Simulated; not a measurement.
**H_i (bond centre, by F) (0) in a 72-atom cell of NaLaF4 (P1)**

Wanted: the geometry of H_i (bond centre, by F) at charge 0 in NaLaF4 (P1), and the states that it brings. We take a cell of 72 host atoms with 1 H put in.

Main program and level: unnamed code; plane-wave PAW DFT, PBEsol; relaxation and single points of a defect supercell.

### 1. The starting structure

The cell holds 73 atoms: 12 Na, 12 La, 48 F and 1 H. Its edges and angles: a = 10.630 Å, b = 9.770 Å, c = 9.759 Å, α = 101.8°, β = 90.2°, γ = 90.0°. It derives from NaLaF4 (space group P1). Nearest the centre at fractional (0.422, 0.423, 0.519): H73 at 0.00 Å, Na1 at 1.18 Å, F39 at 1.22 Å, F49 at 2.28 Å, F61 at 2.28 Å, F29 at 2.84 Å, F42 at 2.87 Å, La23 at 2.91 Å.

Known beforehand: the electronic dielectric constant, principal values (2.46, 2.47, 2.57), and the static one, principal values (8.80, 9.09, 15.68), computed on the host (DFPT, PBEsol).

The cell's shortest repeat is 9.8 Å.

The run is spin-polarised, with the moment locked to 1 μB.

### 2. Geometry, PBEsol

Each atom starts 0.05 Å or so off its site in a random direction. Forces are taken at one point at (¼, ¼, ¼). The electron count is odd, so at least one spin is unpaired; this run locks the moment at 1 μB.

File q0_M1.relax/input.yaml:

```yaml
crystal:
  lattice:
    - [-0.02526621, 8.61811788, 6.22362966]
    - [6.16833309, -4.42122477, 6.15307717]
    - [6.14437863, 4.4282739, -6.15502554]
  atoms:
    - { symbol: Na, position: [0.32437409, 0.41515784, 0.5756916] }
    - { symbol: Na, position: [0.32437409, 0.91515784, 0.0756916] }
    - { symbol: Na, position: [0.82437409, 0.41515784, 0.0756916] }
    - { symbol: Na, position: [0.82437409, 0.91515784, 0.5756916] }
    - { symbol: Na, position: [0.34344639, 0.17068403, 0.8358364] }
    - { symbol: Na, position: [0.34344639, 0.67068403, 0.3358364] }
    - { symbol: Na, position: [0.84344639, 0.17068403, 0.3358364] }
    - { symbol: Na, position: [0.84344639, 0.67068403, 0.8358364] }
    - { symbol: Na, position: [0.16837973, 0.11372586, 0.38420126] }
    - { symbol: Na, position: [0.16837973, 0.61372586, 0.88420126] }
    - { symbol: Na, position: [0.66837973, 0.11372586, 0.88420126] }
    - { symbol: Na, position: [0.66837973, 0.61372586, 0.38420126] }
    - { symbol: La, position: [0.49795306, 0.49663214, 0.00504259] }
    - { symbol: La, position: [0.49795306, 0.99663214, 0.50504259] }
    - { symbol: La, position: [0.99795306, 0.49663214, 0.50504259] }
    - { symbol: La, position: [0.99795306, 0.99663214, 0.00504259] }
    - { symbol: La, position: [0.00200562, 0.24717922, 0.75168542] }
    - { symbol: La, position: [0.00200562, 0.74717922, 0.25168542] }
    - { symbol: La, position: [0.50200562, 0.24717922, 0.25168542] }
    - { symbol: La, position: [0.50200562, 0.74717922, 0.75168542] }
    - { symbol: La, position: [0.16483388, 0.36756009, 0.13344806] }
    - { symbol: La, position: [0.16483388, 0.86756009, 0.63344806] }
    - { symbol: La, position: [0.66483388, 0.36756009, 0.63344806] }
    - { symbol: La, position: [0.66483388, 0.86756009, 0.13344806] }
    - { symbol: F, position: [0.1850295, 0.12067647, 0.65414347] }
    - { symbol: F, position: [0.1850295, 0.62067647, 0.15414347] }
    - { symbol: F, position: [0.6850295, 0.12067647, 0.15414347] }
    - { symbol: F, position: [0.6850295, 0.62067647, 0.65414347] }
    - { symbol: F, position: [0.18221622, 0.39138511, 0.38586953] }
    - { symbol: F, position: [0.18221622, 0.89138511, 0.88586953] }
    - { symbol: F, position: [0.68221622, 0.39138511, 0.88586953] }
    - { symbol: F, position: [0.68221622, 0.89138511, 0.38586953] }
    - { symbol: F, position: [0.01866479, 0.19578882, 0.19288619] }
    - { symbol: F, position: [0.01866479, 0.69578882, 0.69288619] }
    - { symbol: F, position: [0.51866479, 0.19578882, 0.69288619] }
    - { symbol: F, position: [0.51866479, 0.69578882, 0.19288619] }
    - { symbol: F, position: [0.02118465, 0.42890785, 0.95898118] }
    - { symbol: F, position: [0.02118465, 0.92890785, 0.45898118] }
    - { symbol: F, position: [0.52118465, 0.42890785, 0.45898118] }
    - { symbol: F, position: [0.52118465, 0.92890785, 0.95898118] }
    - { symbol: F, position: [0.29751168, 0.17192842, 0.1620789] }
    - { symbol: F, position: [0.29751168, 0.67192842, 0.6620789] }
    - { symbol: F, position: [0.79751168, 0.17192842, 0.6620789] }
    - { symbol: F, position: [0.79751168, 0.67192842, 0.1620789] }
    - { symbol: F, position: [0.29415693, 0.40264812, 0.93662195] }
    - { symbol: F, position: [0.29415693, 0.90264812, 0.43662195] }
    - { symbol: F, position: [0.79415693, 0.40264812, 0.43662195] }
    - { symbol: F, position: [0.79415693, 0.90264812, 0.93662195] }
    - { symbol: F, position: [0.37697411, 0.19038638, 0.44534775] }
    - { symbol: F, position: [0.37697411, 0.69038638, 0.94534775] }
    - { symbol: F, position: [0.87697411, 0.19038638, 0.94534775] }
    - { symbol: F, position: [0.87697411, 0.69038638, 0.44534775] }
    - { symbol: F, position: [0.37736083, 0.44868851, 0.20915407] }
    - { symbol: F, position: [0.37736083, 0.94868851, 0.70915407] }
    - { symbol: F, position: [0.87736083, 0.44868851, 0.70915407] }
    - { symbol: F, position: [0.87736083, 0.94868851, 0.20915407] }
    - { symbol: F, position: [0.49438018, 0.24550823, 1.00164867] }
    - { symbol: F, position: [0.49438018, 0.74550823, 0.50164867] }
    - { symbol: F, position: [0.99438018, 0.24550823, 0.50164867] }
    - { symbol: F, position: [0.99438018, 0.74550823, 1.00164867] }
    - { symbol: F, position: [0.48159977, 0.48922867, 0.74781073] }
    - { symbol: F, position: [0.48159977, 0.98922867, 0.24781073] }
    - { symbol: F, position: [0.98159977, 0.48922867, 0.24781073] }
    - { symbol: F, position: [0.98159977, 0.98922867, 0.74781073] }
    - { symbol: F, position: [0.13300658, 0.42948456, 0.68539601] }
    - { symbol: F, position: [0.13300658, 0.92948456, 0.18539601] }
    - { symbol: F, position: [0.63300658, 0.42948456, 0.18539601] }
    - { symbol: F, position: [0.63300658, 0.92948456, 0.68539601] }
    - { symbol: F, position: [0.13691999, 0.17442769, 0.93415522] }
    - { symbol: F, position: [0.13691999, 0.67442769, 0.43415522] }
    - { symbol: F, position: [0.63691999, 0.17442769, 0.43415522] }
    - { symbol: F, position: [0.63691999, 0.67442769, 0.93415522] }
    - { symbol: H, position: [0.42166, 0.422529, 0.518846] }
  host:
    repeats: [1, 1, 1]
    atoms:
      - { symbol: Na, position: [0.32437409, 0.41515784, 0.5756916] }
      - { symbol: Na, position: [0.32437409, 0.91515784, 0.0756916] }
      # ... 70 more atoms of the perfect host
basis:
  ecutwfc: 420
  xc_grid: 2
hamiltonian:
  xc: pbesol
kpoints:
  mp_grid: { grid: [1, 1, 1], shift: [0.25, 0.25, 0.25] }
magnetization:
  spin_polarized: true
  initial_magnetization: 1
  spin_locking: { lock_magnetization: hard }
scf:
  occupations: { method: fixed }
  max_iter: 60
output:
  forces: true
  charged_corrections:
    epsilon: [[2.47, 0.0, 0.0], [0.0, 2.5, -0.05], [0.0, -0.05, 2.53]]
    static_epsilon: [[9.07, 0.02, -0.16], [0.02, 10.99, -3.19], [-0.16, -3.19, 13.51]]
    defect_position: [0.42166, 0.422529, 0.518846]
relax:
  f_tol: 0.02
  max_steps: 80
  random_displacement: { amplitude: 0.05, seed: 7199 }
checkpoint:
  write: "../q0_M1.relax.run"
  compress: false
  write_wavefunctions: true
  write_every: 100000
```

The run is started by

```
$ dft run input.yaml --threads 4 --pin off --max-ram 7536MiB --backend cpu --events-out ev --progress --plain --runs-dir out
```

Numbers of over 12 decimals in the logs are rounded to 6 here.

Log:

```text
[... repeated set-up lines and file paths are left out, and long positions are rounded to six places ...]
Engine: dft, x86_64-unknown-linux-gnu
Pseudopotentials: kind: paw
Pseudopotential: Na, paw, valence charge 9, recommended cutoff 420 eV (normal), Na.paw
Pseudopotential: La, paw, valence charge 11, recommended cutoff 420 eV (normal), La.paw
Pseudopotential: F, paw, valence charge 7, recommended cutoff 420 eV (normal), F.paw
Pseudopotential: H, paw, valence charge 1, recommended cutoff 420 eV (normal), H.paw
Functional definition: PBEsol
  exchange = pbesol_x
  correlation = pbesol_c
Crystal: 73 atoms, lattice volume = 992.090 Å³
Basis set: ecut = 420 eV, 19377 PW (Γ), exchange–correlation on 144×144×144 points (8 copies of the dense FFT grid, shifted against one another)
Bands: 362, of which v1, the nominal top of the filled ones, is band 289 counted from 1 (288 counted from 0)
Symmetry: 1 space group operations
k-points: 1
Non-local potential: Na, projectors of the file, l = 0: 3, l = 1: 2, l = 2: 1
Non-local potential: La, projectors of the file, l = 0: 3, l = 1: 2, l = 2: 2, l = 3: 3
Non-local potential: F, projectors of the file, l = 0: 2, l = 1: 2, l = 2: 1
Non-local potential: H, projectors of the file, l = 0: 2, l = 1: 1
PAW form: soft (Blöchl's): semilocal exchange-correlation on the pseudo side does not see the compensation charge
PAW frozen core: Na, regenerated for the run's functional, and the local potential with it (the file was generated under x = pbe(κ = 0.804, μ = 0.219515), c = pbe(β = 0.066725))
PAW frozen core: La, regenerated for the run's functional, and the local potential with it (the file was generated under x = pbe(κ = 0.804, μ = 0.219515), c = pbe(β = 0.066725))
PAW frozen core: F, regenerated for the run's functional, and the local potential with it (the file was generated under x = pbe(κ = 0.804, μ = 0.219515), c = pbe(β = 0.066725))
PAW one-centre angular grid: Na, 110 points (default); XC on 64 Gauss nodes
PAW one-centre angular grid: La, 590 points (default); XC on 64 Gauss nodes
PAW one-centre angular grid: F, 110 points (default); XC on 64 Gauss nodes
PAW one-centre angular grid: H, 110 points (default); XC on 64 Gauss nodes
Initial density: superposition of atomic densities (chi_scale 0.1, normalization cell, long waves kept (reshape's long-wave potential 0.08 eV rms))
Starting moments: Σ|m| = 1 μB on 73 of 73 sites
Initial wavefunctions: pseudopotential atomic-orbital guess
Functional: x = pbesol(κ = 0.804, μ = 0.123457), c = pbesol(β = 0.046)
SCF iter   1: F=—  HF=-130273.603801 eV  |F-HF|=—  |Δ(HF+E_count)|=         —  Δρ=9.26e-2 (↑9.26e-2 ↓8.79e-2)  dr2=3.39e2  dr2_m=7.64e-1  M=1.000 μB ∫|m|=1.098 μB  β_m=0.30  ethr=3.10e-3  ⟨swp⟩=4.0  Hψ=2092  notcnv=0  defer=58
preconditioner: auto → Resta (q_TF=auto, 2.493 Å⁻¹)  ε∞=8.2  [insulator: Δε(μ)=0.030 eV  Ē_g=9.369 eV  n_scr=254 (ndim 8)  ℏωp=25.2 eV  f_vac=0.003  ε∞_Penn≈8.2]
spin=Collinear: Resta preconditioning applied to the charge; magnetization (m = ρ↑ − ρ↓) channel mixes plain (no charge-response kernel on spin).
SCF iter   2: F=—  HF=-130217.023821 eV  |F-HF|=—  |Δ(HF+E_count)|=    5.66e1  Δρ=3.21e-2 (↑3.21e-2 ↓2.57e-2)  dr2=3.67e1  dr2_m=8.53e-1  M=1.000 μB ∫|m|=1.082 μB  β_m=0.33  ethr=3.10e-3  ⟨swp⟩=4.0  Hψ=1757  notcnv=0  defer=116
SCF iter   3: F=—  HF=-130211.007505 eV  |F-HF|=—  |Δ(HF+E_count)|=    6.02e0  Δρ=1.99e-2 (↑1.99e-2 ↓1.60e-2)  dr2=1.31e1  dr2_m=4.22e-1  M=1.000 μB ∫|m|=1.043 μB  β_m=0.41  ethr=3.10e-3  ⟨swp⟩=4.5  Hψ=1761  notcnv=0  defer=120
SCF iter   4: F=—  HF=-130208.475728 eV  |F-HF|=—  |Δ(HF+E_count)|=    2.53e0  Δρ=1.17e-2 (↑1.17e-2 ↓9.81e-3)  dr2=5.71e0  dr2_m=1.34e-1  M=1.000 μB ∫|m|=1.028 μB  β_m=0.71  ethr=2.26e-3  ⟨swp⟩=2.5  Hψ=1386  notcnv=0  defer=120
SCF iter   5: F=—  HF=-130206.652206 eV  |F-HF|=—  |Δ(HF+E_count)|=    1.82e0  Δρ=3.72e-3 (↑3.72e-3 ↓2.99e-3)  dr2=4.48e-1  dr2_m=2.44e-2  M=1.000 μB ∫|m|=1.025 μB  β_m=0.76  ethr=9.89e-4  ⟨swp⟩=5.0  Hψ=1840  notcnv=0  defer=117
SCF iter   6: F=—  HF=-130206.655999 eV  |F-HF|=—  |Δ(HF+E_count)|=   3.79e-3  Δρ=2.61e-3 (↑2.61e-3 ↓1.53e-3)  dr2=1.25e-1  dr2_m=7.62e-3  M=1.000 μB ∫|m|=1.025 μB  β_m=0.79  ethr=7.77e-5  ⟨swp⟩=3.5  Hψ=1728  notcnv=0  defer=137
SCF iter   7: F=—  HF=-130206.673281 eV  |F-HF|=—  |Δ(HF+E_count)|=   1.73e-2  Δρ=9.67e-4 (↑9.67e-4 ↓5.91e-4)  dr2=1.85e-2  dr2_m=1.15e-3  M=1.000 μB ∫|m|=1.024 μB  β_m=0.78  ethr=2.16e-5  ⟨swp⟩=3.5  Hψ=2306  notcnv=0  defer=126
SCF iter   8: F=—  HF=-130206.678130 eV  |F-HF|=—  |Δ(HF+E_count)|=   4.85e-3  Δρ=2.52e-4 (↑2.52e-4 ↓2.38e-4)  dr2=3.46e-3  dr2_m=5.72e-5  M=1.000 μB ∫|m|=1.024 μB  β_m=0.89  ethr=3.21e-6  ⟨swp⟩=3.0  Hψ=1199  notcnv=0  defer=143
SCF iter   9: F=—  HF=-130206.681713 eV  |F-HF|=—  |Δ(HF+E_count)|=   3.58e-3  Δρ=1.10e-4 (↑1.10e-4 ↓9.88e-5)  dr2=6.01e-4  dr2_m=6.74e-6  M=1.000 μB ∫|m|=1.023 μB  β_m=0.94  ethr=6.00e-7  ⟨swp⟩=2.0  Hψ=1340  notcnv=0  defer=137
SCF iter  10: F=—  HF=-130206.681943 eV  |F-HF|=—  |Δ(HF+E_count)|=   2.30e-4  Δρ=1.01e-4 (↑1.01e-4 ↓9.88e-5)  dr2=3.18e-4  dr2_m=1.01e-6  M=1.000 μB ∫|m|=1.023 μB  β_m=0.86  ethr=1.04e-7  ⟨swp⟩=3.0  Hψ=1186  notcnv=0  defer=143
SCF iter  11: F=—  HF=-130206.681937 eV  |F-HF|=—  |Δ(HF+E_count)|=   5.45e-6  Δρ=4.14e-5 (↑4.14e-5 ↓4.04e-5)  dr2=6.81e-5  dr2_m=2.67e-7  M=1.000 μB ∫|m|=1.023 μB  β_m=0.82  ethr=5.51e-8  ⟨swp⟩=2.0  Hψ=1172  notcnv=0  defer=142
SCF iter  12: F=—  HF=-130206.681941 eV  |F-HF|=—  |Δ(HF+E_count)|=   3.56e-6  Δρ=1.50e-5 (↑1.50e-5 ↓1.36e-5)  dr2=1.10e-5  dr2_m=1.11e-7  M=1.000 μB ∫|m|=1.023 μB  β_m=0.87  ethr=1.18e-8  ⟨swp⟩=2.5  Hψ=1128  notcnv=0  defer=143
SCF iter  13: F=-130206.681943 eV  HF=-130206.681943 eV  |F-HF|=9.20e-7  |Δ(HF+E_count)|=   2.49e-6  Δρ=8.15e-6 (↑8.15e-6 ↓8.11e-6)  dr2=2.64e-6  dr2_m=5.35e-9  M=1.000 μB ∫|m|=1.023 μB  ethr=1.73e-9  ⟨swp⟩=4.5  Hψ=1896  notcnv=0
SCF 1 converged in 13 iterations: F = -130206.681943 eV  dr2 = 2.64e-6
  greatest PAW one-centre occupation: 1.010 electrons in one spin orbital (limit 2), on the Na atom at site 0 (counted from 0), in its partial waves of l = 1
relax step   1: F+E_penalty+E_count = -130206.68194254 eV  Δ(F+E_penalty+E_count) = +0.000e0 eV  max|allowed force component| = 8.742e0 eV/Å  Δτ_max = 0.0000 Å  (13 SCF iters, dr2 threshold 1.00e-5 eV, accepted)
[... the SCF cycles and remarks between the steps are left out from here to the last step ...]
relax step   2: F+E_penalty+E_count = -130207.96621596 eV  Δ(F+E_penalty+E_count) = -1.284e0 eV  max|allowed force component| = 6.180e0 eV/Å  Δτ_max = 0.1844 Å  (7 SCF iters, dr2 threshold 1.00e-4 eV, accepted)
[...]
relax step  11: F+E_penalty+E_count = -130211.66036955 eV  Δ(F+E_penalty+E_count) = -2.620e-2 eV  max|allowed force component| = 8.683e-2 eV/Å  Δτ_max = 0.2000 Å  (8 SCF iters, dr2 threshold 2.47e-6 eV, accepted)
relax step  12: F+E_penalty+E_count = -130211.66767244 eV  Δ(F+E_penalty+E_count) = -7.303e-3 eV  max|allowed force component| = 1.332e-1 eV/Å  Δτ_max = 0.1948 Å  (8 SCF iters, dr2 threshold 2.31e-6 eV, accepted)
relax step  13: F+E_penalty+E_count = -130211.68172787 eV  Δ(F+E_penalty+E_count) = -1.406e-2 eV  max|allowed force component| = 1.177e-1 eV/Å  Δτ_max = 0.1952 Å  (7 SCF iters, dr2 threshold 1.66e-5 eV, accepted)
relax step  14: F+E_penalty+E_count = -130211.69395975 eV  Δ(F+E_penalty+E_count) = -1.223e-2 eV  max|allowed force component| = 5.679e-2 eV/Å  Δτ_max = 0.2000 Å  (7 SCF iters, dr2 threshold 1.08e-5 eV, accepted)
relax step  15: F+E_penalty+E_count = -130211.69675233 eV  Δ(F+E_penalty+E_count) = -2.793e-3 eV  max|allowed force component| = 6.607e-2 eV/Å  Δτ_max = 0.1515 Å  (8 SCF iters, dr2 threshold 7.50e-7 eV, accepted)
relax step  16: F+E_penalty+E_count = -130211.70131810 eV  Δ(F+E_penalty+E_count) = -4.566e-3 eV  max|allowed force component| = 5.180e-2 eV/Å  Δτ_max = 0.1673 Å  (8 SCF iters, dr2 threshold 1.02e-6 eV, accepted)
relax step  17: F+E_penalty+E_count = -130211.69966505 eV  Δ(F+E_penalty+E_count) = +1.653e-3 eV  max|allowed force component| = 5.513e-2 eV/Å  Δτ_max = 0.0851 Å  (7 SCF iters, dr2 threshold 1.65e-6 eV, rejected (line search))
relax step  18: F+E_penalty+E_count = -130211.70445026 eV  Δ(F+E_penalty+E_count) = -3.132e-3 eV  max|allowed force component| = 1.010e-2 eV/Å  Δτ_max = 0.0370 Å  (9 SCF iters, accepted)
SCF iter   1: F=—  HF=-130211.702148 eV  |F-HF|=—  |Δ(HF+E_count)|=         —  Δρ=8.76e-4 (↑8.58e-4 ↓8.76e-4)  dr2=1.54e-2  dr2_m=8.45e-4  M=1.000 μB ∫|m|=1.026 μB  β_m=0.30  ethr=4.37e-6  ⟨swp⟩=5.5  Hψ=1558  notcnv=0  defer=143
SCF iter   2: F=—  HF=-130211.702997 eV  |F-HF|=—  |Δ(HF+E_count)|=   8.49e-4  Δρ=6.34e-4 (↑6.26e-4 ↓6.34e-4)  dr2=8.64e-3  dr2_m=4.50e-4  M=1.000 μB ∫|m|=1.026 μB  β_m=0.65  ethr=2.67e-6  ⟨swp⟩=3.0  Hψ=1203  notcnv=0  defer=131
SCF iter   3: F=—  HF=-130211.703333 eV  |F-HF|=—  |Δ(HF+E_count)|=   3.36e-4  Δρ=8.46e-5 (↑8.46e-5 ↓8.06e-5)  dr2=1.89e-4  dr2_m=1.14e-6  M=1.000 μB ∫|m|=1.026 μB  β_m=0.64  ethr=1.50e-6  ⟨swp⟩=3.5  Hψ=1225  notcnv=0  defer=130
SCF iter   4: F=—  HF=-130211.703335 eV  |F-HF|=—  |Δ(HF+E_count)|=   1.59e-6  Δρ=4.08e-5 (↑3.54e-5 ↓4.08e-5)  dr2=4.29e-5  dr2_m=5.43e-7  M=1.000 μB ∫|m|=1.026 μB  β_m=0.75  ethr=3.28e-8  ⟨swp⟩=2.0  Hψ=1146  notcnv=0  defer=119
SCF iter   5: F=—  HF=-130211.704565 eV  |F-HF|=—  |Δ(HF+E_count)|=   1.23e-3  Δρ=1.34e-5 (↑1.29e-5 ↓1.34e-5)  dr2=6.78e-6  dr2_m=1.04e-7  M=1.000 μB ∫|m|=1.026 μB  β_m=0.83  ethr=7.44e-9  ⟨swp⟩=2.0  Hψ=1286  notcnv=0  defer=117
SCF iter   6: F=—  HF=-130211.704570 eV  |F-HF|=—  |Δ(HF+E_count)|=   5.38e-6  Δρ=5.74e-6 (↑4.29e-6 ↓5.74e-6)  dr2=8.11e-7  dr2_m=2.22e-8  M=1.000 μB ∫|m|=1.026 μB  β_m=0.78  ethr=1.18e-9  ⟨swp⟩=2.0  Hψ=1221  notcnv=0  defer=117
SCF iter   7: F=—  HF=-130211.704571 eV  |F-HF|=—  |Δ(HF+E_count)|=   3.96e-7  Δρ=2.35e-6 (↑2.35e-6 ↓2.17e-6)  dr2=1.23e-7  dr2_m=6.25e-9  M=1.000 μB ∫|m|=1.026 μB  β_m=0.80  ethr=1.41e-10  ⟨swp⟩=2.0  Hψ=1212  notcnv=0  defer=117
SCF iter   8: F=-130211.704571 eV  HF=-130211.704571 eV  |F-HF|=9.62e-9  |Δ(HF+E_count)|=   1.22e-7  Δρ=6.62e-7 (↑5.19e-7 ↓6.62e-7)  dr2=1.26e-8  dr2_m=7.64e-10  M=1.000 μB ∫|m|=1.026 μB  ethr=1.73e-11  ⟨swp⟩=3.5  Hψ=2103  notcnv=0
SCF 19 converged in 8 iterations: F = -130211.704571 eV  dr2 = 1.26e-8
relax step  19: F+E_penalty+E_count = -130211.70457075 eV  Δ(F+E_penalty+E_count) = -1.205e-4 eV  max|allowed force component| = 1.105e-2 eV/Å  Δτ_max = 0.0348 Å  (8 SCF iters, accepted)
NSCF: frozen V_eff on 1 k-points
the band table was solved once a step of the walk had ended and its energy, with any forces and stress, was formed, with the checks that follow a solve (2791 applications of the Hamiltonian). They found nothing against the state; [...]
SCF converged after 8 iterations
Stability checked in part: among states of this total moment the steps that led to this state did not find it unstable. No probe was made; neither looks for a lower state of another moment (fixed_total_moment; see scf.lower_state_search)
Magnetization: 1.0000 μB (289.0000 up, 288.0000 down)
Absolute magnetization: 1.0263 μB (∫|ρ↑−ρ↓|, with the PAW one-centre terms)
Spin contamination: 0.0011 ħ² per cell (⟨S²⟩ above its minimum at these occupations)
Per-site moments (μB) at R_I (Å): [(0.00315662, 0.925238), (-5.095288883307042e-7, 0.931821), (1.9785313171487845e-6, 0.936664), [... 70 left out ...]
Free energy (F): -130211.704571 eV
Harris-Foulkes:  -130211.704571 eV  (|F-HF|=9.62e-9)
Internal energy: -130211.704571 eV  (E = F + TS)
E sigma→0 (E₀):  -130211.704571 eV
Fermi energy:    5.744395 (↑ 5.744395, ↓ 3.814981) eV
--- Per-component energies (eV) ---
  E_band       = -4034.846258
  E_kinetic    = 13688.864374
  E_local      = -44224.529813  (includes V_loc(G=0)·N_el)
  E_nonlocal   = 6101.161045
  E_hartree    = 16044.606495
  E_xc         = -5929.696293
  E_vxc        = -7274.904687  (∫ρ·V_xc dr)
  E_paw        = -76285.030761  (= ΣΔE_a)
  E_vpaw       = -4414.751665  (= ΣTr[D̂ρ^β])
  E_aug_tail   = 0.096843  (compensation charges beyond the density's cutoff)
  E_ewald      = -39611.904147
  E_core_change = 4.727685  (= ΣΔE_core)
  E_smearing   = -0.000000  (= −TS)
  E_closure    = -0.000000  (closes the sum)
  Σ components = -130211.704571   (vs F -130211.704571, Δ=0.00e0)
--- Forces (eV/Å), atoms counted from 1 ---
  atom   1  Na     0.00132468    -0.00396216     0.01104831
  atom   2  Na    -0.00120162     0.00043955     0.00581006
  [... 16 atoms left out ...]
  atom  19  La    -0.00481953     0.00279987     0.00178136
  [... 3 atoms left out ...]
  atom  23  La    -0.00299020    -0.00037014    -0.00001742
  [... 5 atoms left out ...]
  atom  29  F      0.00385688    -0.00137120    -0.00209490
  [... 9 atoms left out ...]
  atom  39  F      0.00188548    -0.00073709     0.00155905
  [... 2 atoms left out ...]
  atom  42  F     -0.00152905     0.00222937     0.00327426
  [... 6 atoms left out ...]
  atom  49  F      0.00132610     0.00404162    -0.00582922
  [... 3 atoms left out ...]
  atom  53  F      0.00082834     0.00107401     0.00159175
  [... 7 atoms left out ...]
  atom  61  F     -0.00257994    -0.00085852    -0.00189394
  [... 11 atoms left out ...]
  atom  73  H     -0.00059093     0.00096515    -0.00003170
  max |Σ_I F_I| component: 6.43e-5 eV/Å
--- Band table (eV) ---
  k-point 0 ↑: bands = ["-43.3087", "-43.2466", "-43.2439", "-43.2313", [... 354 left out ...] "10.7436", "10.7457", "10.7486", "10.7511"]
  k-point 0 ↓: bands = ["-43.3087", "-43.2466", "-43.2439", "-43.2313", [... 354 left out ...] "10.7444", "10.7462", "10.7489", "10.7514"]
--- Relaxed structure (19 steps of the walk, 18 accepted, 0 SCFs on fresh bases) ---
  F+E_penalty+E_count = -130211.70457075 eV   max|allowed force component| = 1.105e-2 eV/Å
  atoms:
    - { symbol: Na, position: [0.324435, 0.333791, 0.648412] }
    - { symbol: Na, position: [0.324709, 0.902974, 0.084268] }
    [... 16 atoms left out ...]
    - { symbol: La, position: [0.504251, 0.248592, 0.251323] }
    [... 3 atoms left out ...]
    - { symbol: La, position: [0.667861, 0.370687, 0.630319] }
    [... 5 atoms left out ...]
    - { symbol: F, position: [0.174665, 0.377371, 0.373130] }
    [... 9 atoms left out ...]
    - { symbol: F, position: [0.538555, 0.429780, 0.450361] }
    [... 2 atoms left out ...]
    - { symbol: F, position: [0.290305, 0.688698, 0.681310] }
    [... 6 atoms left out ...]
    - { symbol: F, position: [0.376304, 0.187928, 0.439205] }
    [... 3 atoms left out ...]
    - { symbol: F, position: [0.378232, 0.447006, 0.203307] }
    [... 7 atoms left out ...]
    - { symbol: F, position: [0.484062, 0.490905, 0.746365] }
    [... 11 atoms left out ...]
    - { symbol: H, position: [0.336913, 0.507326, 0.499186] }
```

The job ended after 5.4 min (4 threads of Intel Xeon 6975P-C (Granite Rapids), shared host; peak memory 4 GiB).

[end of part 1 of 2]

[Logs are printed without paths, hosts, clocks, repeated set-up lines and the standing remarks that a program may print on its own settings, such as how far it seeks lower states.]

[Hosts, paths, dates, database ids (printed as entryN), source tags and the programs' standing remarks are cut or masked in the printed files.]

[A defect's name tells the site on which it was built; relaxed atoms can leave that site.]

[For some hosts the program warned that the k-mesh of the response run may be too coarse for force constants and the static dielectric constant; such warnings are not shown here.]
